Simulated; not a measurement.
## NbCd3: spectral function in the small cell's zone

Aim: the bands of NbCd3 unfolded onto the small cell's zone, to see what the superstructure does to them. Spin–orbit coupling is left out of the bands unless a step names it.

Program: an electronic-structure code. Level of theory: DFT, LDA, plane-wave PAW, default files, scalar-relativistic. Results are calculated unless marked as measured.

**1. The starting structure**

It takes space group Pm-3m (No. 221, cubic). Conventional cell: a = 4.215 Å, b = 4.215 Å, c = 4.215 Å, α = 90.00°, β = 90.00°, γ = 90.00°. Nearest to Cd lie 8 Cd at 2.98 Å and 4 Nb at 2.98 Å. Nearest to Nb lie 12 Cd at 2.98 Å. Farther neighbours are not listed.

**2. Effective bands**

The supercell folds the bands of 4 small cells together. Projecting each state on the small cell's wave vectors undoes that and gives the initial-state part of what angle-resolved photoemission maps, without matrix elements.

File input.yaml:

```yaml
crystal:
  lattice:
    - [4.215, 0.0, 0.0]
    - [0.0, 4.215, 0.0]
    - [0.0, 0.0, 4.215]
  atoms:
    - { symbol: Cd, position: [0.5, 0.5, 0.0] }
    - { symbol: Cd, position: [0.5, 0.0, 0.5] }
    - { symbol: Cd, position: [0.0, 0.5, 0.5] }
    - { symbol: Nb, position: [0.0, 0.0, 0.0] }
kpoints:
  mp_grid: { grid: [8, 8, 8] }
  band_path:
    path:
      - [[0.0, 0.0, 0.0], [0.0, 0.5, 0.0], [0.5, 0.5, 0.0], [0.0, 0.0, 0.0], [0.5, 0.5, 0.5], [0.0, 0.5, 0.0]]
      - [[0.5, 0.5, 0.5], [0.5, 0.5, 0.0]]
    npoints: 8
scf:
  occupations: { method: fermi_dirac, width: 0.05 }
  n_extra_bands: 10
hamiltonian:
  xc: lda
  pseudopotentials: { kind: paw }
output:
  forces: true
  stress: true
  dos:
    projected: true
    de: 0.05
    e_range: [-30, 12]
    nscf_kmesh: { grid: [12, 12, 12] }
  fatbands: true
  eigenstates:
    kpoints:
      - [0.0, 0.0, 0.0]
      - [0.0, 0.08333333, 0.0]
      - [0.0, 0.16666667, 0.0]
      - [0.0, 0.25, 0.0]
      - [0.0, 0.33333333, 0.0]
      - [0.0, 0.41666667, 0.0]
      # [... 44 more points ...]
      - [0.16666667, 0.0, 0.0]
      - [0.08333333, 0.0, 0.0]
    e_range: [-9.0, 4.0]
    unfold: { supercell_matrix: [[-1, 1, 1], [1, -1, 1], [1, 1, -1]] }
```

Run with:

```bash
dft run input.yaml --threads 4 --pin off --max-ram 8192MiB --backend cpu --events-out ev --progress --plain --runs-dir out
```

Numbers of over 12 decimals in the logs are rounded to 6 here.

Log:

```text
scf.n_extra_bands = 10 over 37 filled bands (N_el = 73.0): the run solves 47 bands
Engine: dft, x86_64-unknown-linux-gnu
Pseudopotentials: kind: paw
Pseudopotential: Cd, paw, valence charge 20, recommended cutoff 420 eV (normal), Cd.paw
Pseudopotential: Nb, paw, valence charge 13, recommended cutoff 420 eV (normal), Nb.paw
Functional definition: SPW92
  exchange = slater_x
  correlation = pw_c
Crystal: 4 atoms, lattice volume = 74.885 Å³
Basis set: ecut = 420 eV, 1419 PW (Γ)
Bands: 47, of which v1, the nominal top of the filled ones, is band 37 counted from 1 (36 counted from 0)
Symmetry: 48 space group operations
Space group: Pm-3m (ITA 221), of the structure as read, at distance tolerance 4.2e-5 Å
k-points: 35 of 512
Non-local potential: Cd, projectors of the file, l = 0: 3, l = 1: 2, l = 2: 2, l = 3: 1
Non-local potential: Nb, projectors of the file, l = 0: 3, l = 1: 2, l = 2: 2, l = 3: 1
PAW form: soft (Blöchl's): semilocal exchange-correlation on the pseudo side does not see the compensation charge
PAW frozen core: Cd, regenerated for the run's functional, and the local potential with it (the file was generated under x = pbe(κ = 0.804, μ = 0.219515), c = pbe(β = 0.066725))
PAW frozen core: Nb, regenerated for the run's functional, and the local potential with it (the file was generated under x = pbe(κ = 0.804, μ = 0.219515), c = pbe(β = 0.066725))
PAW one-centre angular grid: Cd, 590 points (default); XC on 64 Gauss nodes
PAW one-centre angular grid: Nb, 590 points (default); XC on 64 Gauss nodes
Initial density: superposition of atomic densities (neutral atoms: chi_scale 0, normalization atom), corrected by the library's trained network
Initial wavefunctions: pseudopotential atomic-orbital guess
Functional: x = slater, c = lda
SCF iter   1: F=—  HF=-28795.992023 eV  |F-HF|=—  |Δ(HF+E_count)|=         —  Δρ=1.19e-2  dr2=1.19e-1  ethr=1.77e-3  ⟨swp⟩=6.1  Hψ=5840  notcnv=0  defer=10
preconditioner: auto → Kerker (q_TF=auto, 2.717 Å⁻¹)  [metal: Δε(μ)=0.083 eV  Ē_g=12.401 eV  σ=0.050 eV  W_gap=0.34  n_scr=26 (ndim 8)  ℏωp=27.5 eV  f_vac=0.000  D(μ)=1.95/eV (n_scr^D=18)]
SCF iter   2: F=—  HF=-28795.966152 eV  |F-HF|=—  |Δ(HF+E_count)|=   2.59e-2  Δρ=4.49e-3  dr2=1.80e-2  ethr=1.64e-4  ⟨swp⟩=3.0  Hψ=2828  notcnv=0  defer=120
SCF iter   3: F=—  HF=-28795.961968 eV  |F-HF|=—  |Δ(HF+E_count)|=   4.18e-3  Δρ=1.19e-3  dr2=1.42e-3  ethr=2.47e-5  ⟨swp⟩=2.2  Hψ=2205  notcnv=0  defer=120
SCF iter   4: F=—  HF=-28795.961567 eV  |F-HF|=—  |Δ(HF+E_count)|=   4.01e-4  Δρ=3.63e-4  dr2=2.72e-4  ethr=1.95e-6  ⟨swp⟩=2.0  Hψ=2348  notcnv=0  defer=120
SCF iter   5: F=—  HF=-28795.961501 eV  |F-HF|=—  |Δ(HF+E_count)|=   6.57e-5  Δρ=1.68e-4  dr2=3.10e-5  ethr=3.72e-7  ⟨swp⟩=2.1  Hψ=1843  notcnv=0  defer=120
SCF iter   6: F=—  HF=-28795.961504 eV  |F-HF|=—  |Δ(HF+E_count)|=   2.73e-6  Δρ=3.82e-5  dr2=1.56e-6  ethr=4.25e-8  ⟨swp⟩=2.0  Hψ=2229  notcnv=0  defer=120
SCF iter   7: F=-28795.961504 eV  HF=-28795.961504 eV  |F-HF|=6.57e-9  |Δ(HF+E_count)|=   2.62e-7  Δρ=8.50e-6  dr2=5.25e-8  ethr=1.37e-10  ⟨swp⟩=8.0  Hψ=7158  notcnv=0
SCF 1 converged in 7 iterations: F = -28795.961504 eV  dr2 = 5.25e-8
  greatest PAW one-centre occupation: 1.000 electrons in one spin orbital (limit 2), on the Cd atom at site 0 (counted from 0), in its partial waves of l = 0
NSCF: frozen V_eff on 50 k-points
NSCF: frozen V_eff on 84 k-points
[...]
SCF converged after 7 iterations
Free energy (F): -28795.961504 eV
Harris-Foulkes:  -28795.961504 eV  (|F-HF|=6.57e-9)
Internal energy: -28795.945773 eV  (E = F + TS)
E sigma→0 (E₀):  -28795.953638 eV
Entropy (-TS):   -0.015730 eV (-3.933 meV/atom)
Fermi energy:    16.585916 eV
--- Per-component energies (eV) ---
  E_band       = -1121.122838
  E_kinetic    = 1910.688271
  E_local      = -9073.202553  (includes V_loc(G=0)·N_el)
  E_nonlocal   = 241.532840
  E_hartree    = 4202.230420
  E_xc         = -704.242131
  E_vxc        = -881.101415  (∫ρ·V_xc dr)
  E_paw        = -14800.487016  (= ΣΔE_a)
  E_vpaw       = -1723.507778  (= ΣTr[D̂ρ^β])
  E_aug_tail   = 0.000045  (compensation charges beyond the density's cutoff)
  E_ewald      = -10575.191049
  E_core_change = 2.725401  (= ΣΔE_core)
  E_smearing   = -0.015730  (= −TS)
  E_closure    = 0.000000  (closes the sum)
  Σ components = -28795.961504   (vs F -28795.961504, Δ=0.00e0)
--- Forces (eV/Å), atoms counted from 1 ---
  atom   1  Cd     0.00000000     0.00000000     0.00000000
  atom   2  Cd     0.00000000    -0.00000000     0.00000000
  atom   3  Cd     0.00000000    -0.00000000     0.00000000
  atom   4  Nb    -0.00000000    -0.00000000    -0.00000000
  max |Σ_I F_I| component: 2.10e-28 eV/Å
--- Stress (GPa, compression-positive) ---
       -2.542442       0.000000       0.000000
        0.000000      -2.542442       0.000000
        0.000000       0.000000      -2.542442
  P = ⅓ Tr σ = -2.5424 GPa (-25.424 kbar)
--- Band table (eV; the first three rows and the last of 35) ---
  k-point 0: bands = [... 33 lower, 15.6698, 16.7996, 16.7996, 16.7996, 17.9100, 17.9100, 17.9100, 22.2069, ... 6 higher]
  k-point 1: bands = [... 33 lower, 15.6853, 16.5498, 16.5498, 17.0228, 17.8960, 18.2720, 18.2720, 21.7654, ... 6 higher]
  k-point 2: bands = [... 33 lower, 15.7275, 16.1365, 16.1365, 17.2872, 17.8626, 19.0640, 19.0640, 20.7492, ... 6 higher]
  k-point 34: bands = [... 33 lower, 14.1743, 14.2274, 15.4245, 15.4245, 15.4245, 18.1291, 18.1291, 20.3891, ... 6 higher]
```

Run time: 4.8 s. Hardware: 4 threads of Intel Xeon 6975P-C (Granite Rapids), shared host; peak memory 0.5 GiB; 18 s of CPU time.

This step gave:

* free energy: -28795.9615 eV
* energy at zero smearing: -28795.9536 eV
* smearing term TS: 0.01573 eV
* Fermi energy: 16.59 eV
* symmetry operations: 48
* pressure: -2.542 GPa
* zero of energy: Fermi level
* share of occupied states in no projected shell: 0.0323 of the occupied states in the window
* DOS at the Fermi level: 1.627 states/eV/cell

A(k,E), total over k along the path and E. Zero: Fermi level.

Ten even steps from '_' (0.01 eV⁻¹) to '@' (4.36 eV⁻¹), each cell a mean:
```
______________..........____________..__......__________..__
::____..__..::..________________....________..__..__......::
________..____________________________________________..____
__________..--..__________________________________________::
______________::::..........____________________________::..
____......______..::____________________________....::--..__
____________..______..____________________::::--::::..____..
____________________________________________..______________
__________..________________________________....____________
______________________..____________________::______________
__________..________________________________________________
________________________..__________________________________
________..________________________________..________________
____________________________________________________________
________________________________________..__________________
________________________..__________________________________
______..__________________..____________..__________________
__________________________..__________..____________________
____..______________________..______________________________
____::__..==++==--::________::______....__::::::....::::==++
++##++++**::....--==++====++**##++**%%****--::----::::--::..
@@%%##++::......::--++######**%%@@@@**==--====++++****--....
```
Columns: k along the path (Å⁻¹) from 0 to 6.69 (not evenly spaced); rows upwards: E (eV) from -8.71 to 1.98.

The electronic bands at the labelled points (eV, zero at the Fermi level; # counts the bands kept):

| point | #17 | #18 | #19 | #20 | #21 | #22 | #23 | #24 |
| --- | --- | --- | --- | --- | --- | --- | --- | --- |
| Γ | -0.93 | -0.93 | 0.20 | 0.20 | 0.20 | 1.31 | 1.31 | 1.31 |
| halfway | -3.22 | -0.87 | -0.46 | -0.46 | 0.69 | 1.26 | 2.46 | 2.46 |
| X | -5.94 | -0.90 | -0.90 | -0.80 | 1.01 | 1.22 | 3.13 | 4.28 |
| halfway | -5.12 | -2.00 | -1.24 | -0.61 | 0.29 | 1.14 | 2.25 | 2.79 |
| M | -3.19 | -3.19 | -3.17 | -0.32 | -0.32 | 1.12 | 1.83 | 2.20 |
| halfway | -2.95 | -2.62 | -0.64 | -0.39 | 0.42 | 1.18 | 1.72 | 3.71 |
| Γ | -0.93 | -0.93 | 0.20 | 0.20 | 0.20 | 1.31 | 1.31 | 1.31 |
| halfway | -2.35 | -2.35 | -2.21 | -0.45 | -0.45 | 1.99 | 2.12 | 2.12 |
| R | -2.43 | -2.43 | -2.37 | -1.18 | -1.18 | -1.18 | 1.53 | 1.53 |
| halfway | -4.40 | -1.94 | -1.10 | -1.00 | -0.69 | 1.32 | 1.57 | 2.90 |
| X | -5.94 | -0.90 | -0.90 | -0.80 | 1.01 | 1.22 | 3.13 | 4.28 |
| jump to R | -2.43 | -2.43 | -2.37 | -1.18 | -1.18 | -1.18 | 1.53 | 1.53 |
| halfway | -2.92 | -2.92 | -2.39 | -0.61 | -0.61 | 0.44 | 1.32 | 1.86 |
| M | -3.19 | -3.19 | -3.17 | -0.32 | -0.32 | 1.12 | 1.83 | 2.20 |

Of the projections kept (Cd s, Cd d, Nb s, Nb d, not projected), the largest for each band there; the rest of the weight can lie on other orbitals:

| point | #17 | #18 | #19 | #20 | #21 | #22 | #23 | #24 |
| --- | --- | --- | --- | --- | --- | --- | --- | --- |
| Γ | Nb d 0.73 | Nb d 0.73 | not projected 1.00 | not projected 1.00 | not projected 1.00 | Nb d 0.95 | Nb d 0.95 | Nb d 0.95 |
| X | Cd s 0.46 | Nb d 0.87 | Nb d 0.87 | Nb d 0.92 | Nb d 0.85 | Nb d 0.95 | Cd s 0.97 | not projected 0.99 |
| M | Cd s 0.85 | Cd s 0.85 | Nb s 0.50 | Nb d 0.93 | Nb d 0.93 | Nb d 0.99 | Nb d 0.55 | Nb d 0.49 |
| Γ | Nb d 0.73 | Nb d 0.73 | not projected 1.00 | not projected 1.00 | not projected 1.00 | Nb d 0.95 | Nb d 0.95 | Nb d 0.95 |
| R | Nb d 0.49 | Nb d 0.49 | not projected 1.00 | not projected 1.00 | not projected 1.00 | not projected 1.00 | Nb d 0.98 | Nb d 0.98 |
| X | Cd s 0.46 | Nb d 0.87 | Nb d 0.87 | Nb d 0.92 | Nb d 0.85 | Nb d 0.95 | Cd s 0.97 | not projected 0.99 |

Peaks of A(k,E) at the labelled points: for each region the eleven nearest the zero at most, each over 6 % of that point's highest, and the highest may be left out; weight and spread sum the levels within three half widths or 0.3 eV, so near peaks share levels. Peaks of the spectral function, the first 40 of 45 rows:

| point | weight on | E (eV) | A (1/eV) | weight near the peak | rms spread of levels (eV) |
| --- | --- | --- | --- | --- | --- |
| Γ | total | -8.69 | 4.15 | 0.913 | 0 |
| Γ | total | -8.39 | 7.927 | 2.818 | 0.141 |
| Γ | total | -7.97 | 5.07 | 1.194 | 0 |
| Γ | total | -0.93 | 1.37 | 0.344 | 0 |
| Γ | total | 1.31 | 2.507 | 0.631 | 0 |
| X | total | -8.39 | 1.527 | 0.394 | 0.079 |
| X | total | -7.97 | 1.279 | 0.269 | 0 |
| X | total | -7.49 | 4.47 | 1.333 | 0.046 |
| X | total | -0.93 | 2.216 | 0.552 | 0 |
| X | total | 0.21 | 3.94 | 0.989 | 0 |
| X | total | 1.31 | 3.158 | 0.79 | 0 |
| U | total | -8.59 | 1.582 | 0.91 | 0.107 |
| U | total | -8.11 | 2.3 | 1.101 | 0.121 |
| U | total | -7.95 | 2.614 | 1.577 | 0.173 |
| U | total | -7.69 | 2.517 | 1.16 | 0.119 |
| U | total | -2.95 | 0.47 | 0.113 | 0 |
| U | total | -2.61 | 0.269 | 0.06 | 0 |
| U | total | -0.63 | 1.636 | 0.846 | 0.127 |
| U | total | -0.39 | 2.042 | 0.846 | 0.127 |
| U | total | 0.43 | 1.035 | 0.249 | 0 |
| U | total | 1.19 | 0.849 | 0.201 | 0 |
| U | total | 1.71 | 1.22 | 0.303 | 0 |
| K | total | -8.59 | 1.582 | 0.91 | 0.107 |
| K | total | -8.11 | 2.3 | 1.101 | 0.121 |
| K | total | -7.95 | 2.614 | 1.577 | 0.173 |
| K | total | -7.69 | 2.517 | 1.16 | 0.119 |
| K | total | -2.95 | 0.47 | 0.113 | 0 |
| K | total | -2.61 | 0.269 | 0.06 | 0 |
| K | total | -0.63 | 1.636 | 0.846 | 0.127 |
| K | total | -0.39 | 2.042 | 0.846 | 0.127 |
| K | total | 0.43 | 1.035 | 0.249 | 0 |
| K | total | 1.19 | 0.849 | 0.201 | 0 |
| K | total | 1.71 | 1.22 | 0.303 | 0 |
| L | total | -8.35 | 3.503 | 1.25 | 0.078 |
| L | total | -8.19 | 2.729 | 1.25 | 0.078 |
| L | total | -7.59 | 3.063 | 0.75 | 0 |
| L | total | -2.41 | 3.722 | 1 | 0.023 |
| L | total | -1.17 | 3.003 | 0.75 | 0 |
| L | total | 1.53 | 1.993 | 0.5 | 0 |
| W | total | -8.55 | 4.984 | 2.258 | 0.101 |

The DOS has structure finer than the step of the table below, so its rows give means over 0.5 eV, whole bins alone (the curve runs from -11.1 to 7.78 eV). Peaks (eV: height): total -9.03: 19.8, -8.32: 29.2, -7.62: 11.9, 1.18: 6.38; Cd 4d -9.03: 19.0, -8.32: 28.4, -7.62: 11.4; Nb 4d -0.82: 4.41, 1.18: 5.34, 1.88: 1.80, 3.98: 0.702; Cd 5s -6.22: 0.583, -2.52: 0.939, 3.17: 0.577, 3.98: 1.28; Cd 5p* -0.82: 0.786, 5.97: 1.14, 6.67: 1.81, 7.58: 1.99.

* holds the states left over by the projection beside any projected weight of its own, shared among the starred shells. DOS against E, zero at the Fermi level; means over each step; values in states/eV/cell:

| E (eV) | total | Cd 4d | Nb 4d | Cd 5s | Cd 5p* | Nb 5s | Nb 5p* |
| --- | --- | --- | --- | --- | --- | --- | --- |
| -10.0 | 0 | 0 | 0 | 0 | 0 | 0 | 0 |
| -9.5 | 3.13 | 3.00 | 0.0270 | 0.0896 | 0.00386 | 0.00546 | 0.00168 |
| -9.0 | 17.2 | 16.6 | 0.214 | 0.293 | 0.0299 | 0.0660 | 0.0158 |
| -8.5 | 20.1 | 19.4 | 0.204 | 0.297 | 0.0329 | 0.145 | 0.0183 |
| -8.0 | 15.7 | 15.2 | 0.0789 | 0.258 | 0.0204 | 0.0835 | 0.0104 |
| -7.5 | 4.63 | 4.28 | 0.00654 | 0.241 | 0.00477 | 0.0885 | 0.00371 |
| -7.0 | 0.528 | 0.0793 | 0.0129 | 0.329 | 0.00429 | 0.0989 | 0.00462 |
| -6.5 | 0.679 | 0.0694 | 0.0324 | 0.467 | 0.00777 | 0.0947 | 0.00755 |
| -6.0 | 0.780 | 0.0663 | 0.0750 | 0.552 | 0.0134 | 0.0640 | 0.00985 |
| -5.5 | 0.790 | 0.0505 | 0.131 | 0.504 | 0.0217 | 0.0727 | 0.00989 |
| -5.0 | 0.669 | 0.0453 | 0.105 | 0.381 | 0.0246 | 0.104 | 0.00963 |
| -4.5 | 0.713 | 0.0495 | 0.108 | 0.370 | 0.0296 | 0.145 | 0.0113 |
| -4.0 | 0.979 | 0.0619 | 0.180 | 0.456 | 0.0446 | 0.220 | 0.0164 |
| -3.5 | 0.932 | 0.0579 | 0.196 | 0.420 | 0.0534 | 0.185 | 0.0192 |
| -3.0 | 1.19 | 0.0878 | 0.241 | 0.655 | 0.0744 | 0.104 | 0.0280 |
| -2.5 | 1.75 | 0.131 | 0.554 | 0.856 | 0.109 | 0.0650 | 0.0394 |
| -2.0 | 1.57 | 0.0816 | 0.684 | 0.520 | 0.138 | 0.100 | 0.0470 |
| -1.5 | 2.02 | 0.0781 | 1.09 | 0.346 | 0.263 | 0.151 | 0.0876 |
| -1.0 | 3.91 | 0.103 | 2.68 | 0.195 | 0.642 | 0.0773 | 0.213 |
| -0.5 | 3.75 | 0.0901 | 2.98 | 0.0579 | 0.431 | 0.0451 | 0.141 |
| 0.0 | 1.65 | 0.0434 | 1.32 | 0.0181 | 0.189 | 0.0149 | 0.0621 |
| 0.5 | 1.26 | 0.0373 | 0.967 | 0.0256 | 0.162 | 0.0153 | 0.0537 |
| 1.0 | 2.70 | 0.0453 | 2.16 | 0.0986 | 0.196 | 0.134 | 0.0649 |
| 1.5 | 2.37 | 0.0380 | 1.71 | 0.132 | 0.293 | 0.100 | 0.0975 |
| 2.0 | 2.79 | 0.0601 | 1.27 | 0.247 | 0.582 | 0.442 | 0.194 |
| 2.5 | 1.92 | 0.0282 | 0.653 | 0.242 | 0.623 | 0.168 | 0.207 |
| 3.0 | 1.48 | 0.0141 | 0.351 | 0.361 | 0.512 | 0.0759 | 0.171 |
| 3.5 | 0.880 | 0.00627 | 0.152 | 0.286 | 0.294 | 0.0438 | 0.0979 |
| 4.0 | 2.65 | 0.0236 | 0.532 | 0.996 | 0.646 | 0.238 | 0.215 |
| 4.5 | 1.97 | 0.0130 | 0.344 | 0.632 | 0.659 | 0.0999 | 0.220 |
| 5.0 | 1.64 | 0.00903 | 0.183 | 0.346 | 0.777 | 0.0698 | 0.259 |
| 5.5 | 1.61 | 0.00743 | 0.124 | 0.224 | 0.893 | 0.0593 | 0.298 |
| 6.0 | 1.77 | 0.00759 | 0.105 | 0.246 | 0.991 | 0.0862 | 0.331 |
| 6.5 | 2.11 | 0.00742 | 0.0706 | 0.155 | 1.35 | 0.0728 | 0.451 |
| 7.0 | 1.32 | 0.00407 | 0.0367 | 0.0833 | 0.862 | 0.0493 | 0.288 |
| 7.5 | 2.37 | 0.00584 | 0.0507 | 0.118 | 1.58 | 0.0848 | 0.528 |

Sums over each group's atoms; a table of it gives point samples, which can step over narrow peaks. Table of DOS of the group by E, zero at the Fermi level; values in states/eV:

| E (eV) | Cd1: Cd 4d | Nb4: Nb 4d | Cd1: Cd 5s | Nb4: Nb 5s |
| --- | --- | --- | --- | --- |
| -10 | 0 | 0 | 0 | 0 |
| -9 | 16.9 | 0.235 | 0.301 | 0.0716 |
| -8 | 15.5 | 0.0712 | 0.238 | 0.0701 |
| -7 | 0.0735 | 0.0126 | 0.327 | 0.0990 |
| -6 | 0.0664 | 0.0747 | 0.554 | 0.0622 |
| -5 | 0.0450 | 0.102 | 0.374 | 0.104 |
| -4 | 0.0624 | 0.182 | 0.460 | 0.224 |
| -3 | 0.0885 | 0.232 | 0.669 | 0.104 |
| -2 | 0.0796 | 0.669 | 0.514 | 0.0960 |
| -1 | 0.104 | 2.69 | 0.197 | 0.0741 |
| 0 | 0.0429 | 1.30 | 0.0177 | 0.0144 |
| 1 | 0.0392 | 1.94 | 0.0822 | 0.126 |
| 2 | 0.0687 | 1.40 | 0.270 | 0.535 |
| 3 | 0.0139 | 0.348 | 0.364 | 0.0755 |
| 4 | 0.0278 | 0.597 | 1.12 | 0.292 |
| 5 | 0.00894 | 0.181 | 0.345 | 0.0688 |
| 6 | 0.00795 | 0.111 | 0.272 | 0.0935 |
| 7 | 0.00345 | 0.0314 | 0.0693 | 0.0427 |

This run's widths, added to any smearing of the DOS itself: Gaussian 0.15 eV, Lorentzian 0.2 eV plus 0.03 an eV of depth. The intensity by binding energy, zero at the Fermi level; values in % of the maximum within 13 eV:

| binding energy (eV) | 21.2 eV | 60 eV | 1486.7 eV | 5414.7 eV | 8047.8 eV |
| --- | --- | --- | --- | --- | --- |
| -1.0 | 1.79 | 0.183 | 0.254 | 0.273 | 0.308 |
| -0.5 | 3.89 | 0.241 | 0.397 | 0.412 | 0.462 |
| 0.0 | 26.9 | 0.702 | 1.76 | 1.61 | 1.72 |
| 0.5 | 82.6 | 1.78 | 5.04 | 4.57 | 4.86 |
| 1.0 | 73.3 | 1.76 | 4.83 | 5.08 | 5.97 |
| 1.5 | 35.6 | 1.23 | 2.94 | 4.06 | 5.52 |
| 2.0 | 22.9 | 1.15 | 2.46 | 4.16 | 6.10 |
| 2.5 | 18.0 | 1.37 | 2.65 | 5.18 | 7.94 |
| 3.0 | 9.79 | 1.13 | 2.01 | 4.20 | 6.53 |
| 3.5 | 7.63 | 1.04 | 1.71 | 3.42 | 5.23 |
| 4.0 | 6.78 | 1.15 | 1.79 | 3.54 | 5.38 |
| 4.5 | 5.09 | 1.24 | 1.75 | 3.22 | 4.77 |
| 5.0 | 4.97 | 1.49 | 1.97 | 3.42 | 4.93 |
| 5.5 | 5.57 | 1.95 | 2.49 | 4.14 | 5.88 |
| 6.0 | 5.10 | 2.76 | 3.26 | 5.00 | 6.80 |
| 6.5 | 5.55 | 4.31 | 4.73 | 6.27 | 7.86 |
| 7.0 | 9.25 | 8.69 | 8.99 | 10.1 | 11.3 |
| 7.5 | 31.1 | 31.5 | 31.6 | 32.3 | 32.9 |
| 8.0 | 77.1 | 77.8 | 77.8 | 78.0 | 78.1 |
| 8.5 | 94.9 | 94.3 | 94.3 | 94.3 | 94.3 |
| 9.0 | 78.4 | 77.1 | 77.1 | 77.1 | 77.1 |
| 9.5 | 29.0 | 28.6 | 28.7 | 28.7 | 28.8 |
| 10.0 | 8.37 | 8.21 | 8.23 | 8.26 | 8.29 |
| 10.5 | 4.02 | 3.92 | 3.93 | 3.95 | 3.97 |
| 11.0 | 2.43 | 2.34 | 2.35 | 2.36 | 2.38 |

(Part 1 of 2 ends here.)

[Logs are printed without paths, hosts, clocks, repeated set-up lines and the standing remarks that a program may print on its own settings, such as how far it seeks lower states.]

[Hosts, paths, dates, database ids (printed as entryN), source tags and the programs' standing remarks are cut or masked in the printed files.]

[Maps of the electrostatic potential energy from the program leave out the sawtooth potential of an applied field or a dipole correction, so their vacuum need not be flat; work functions include it.]
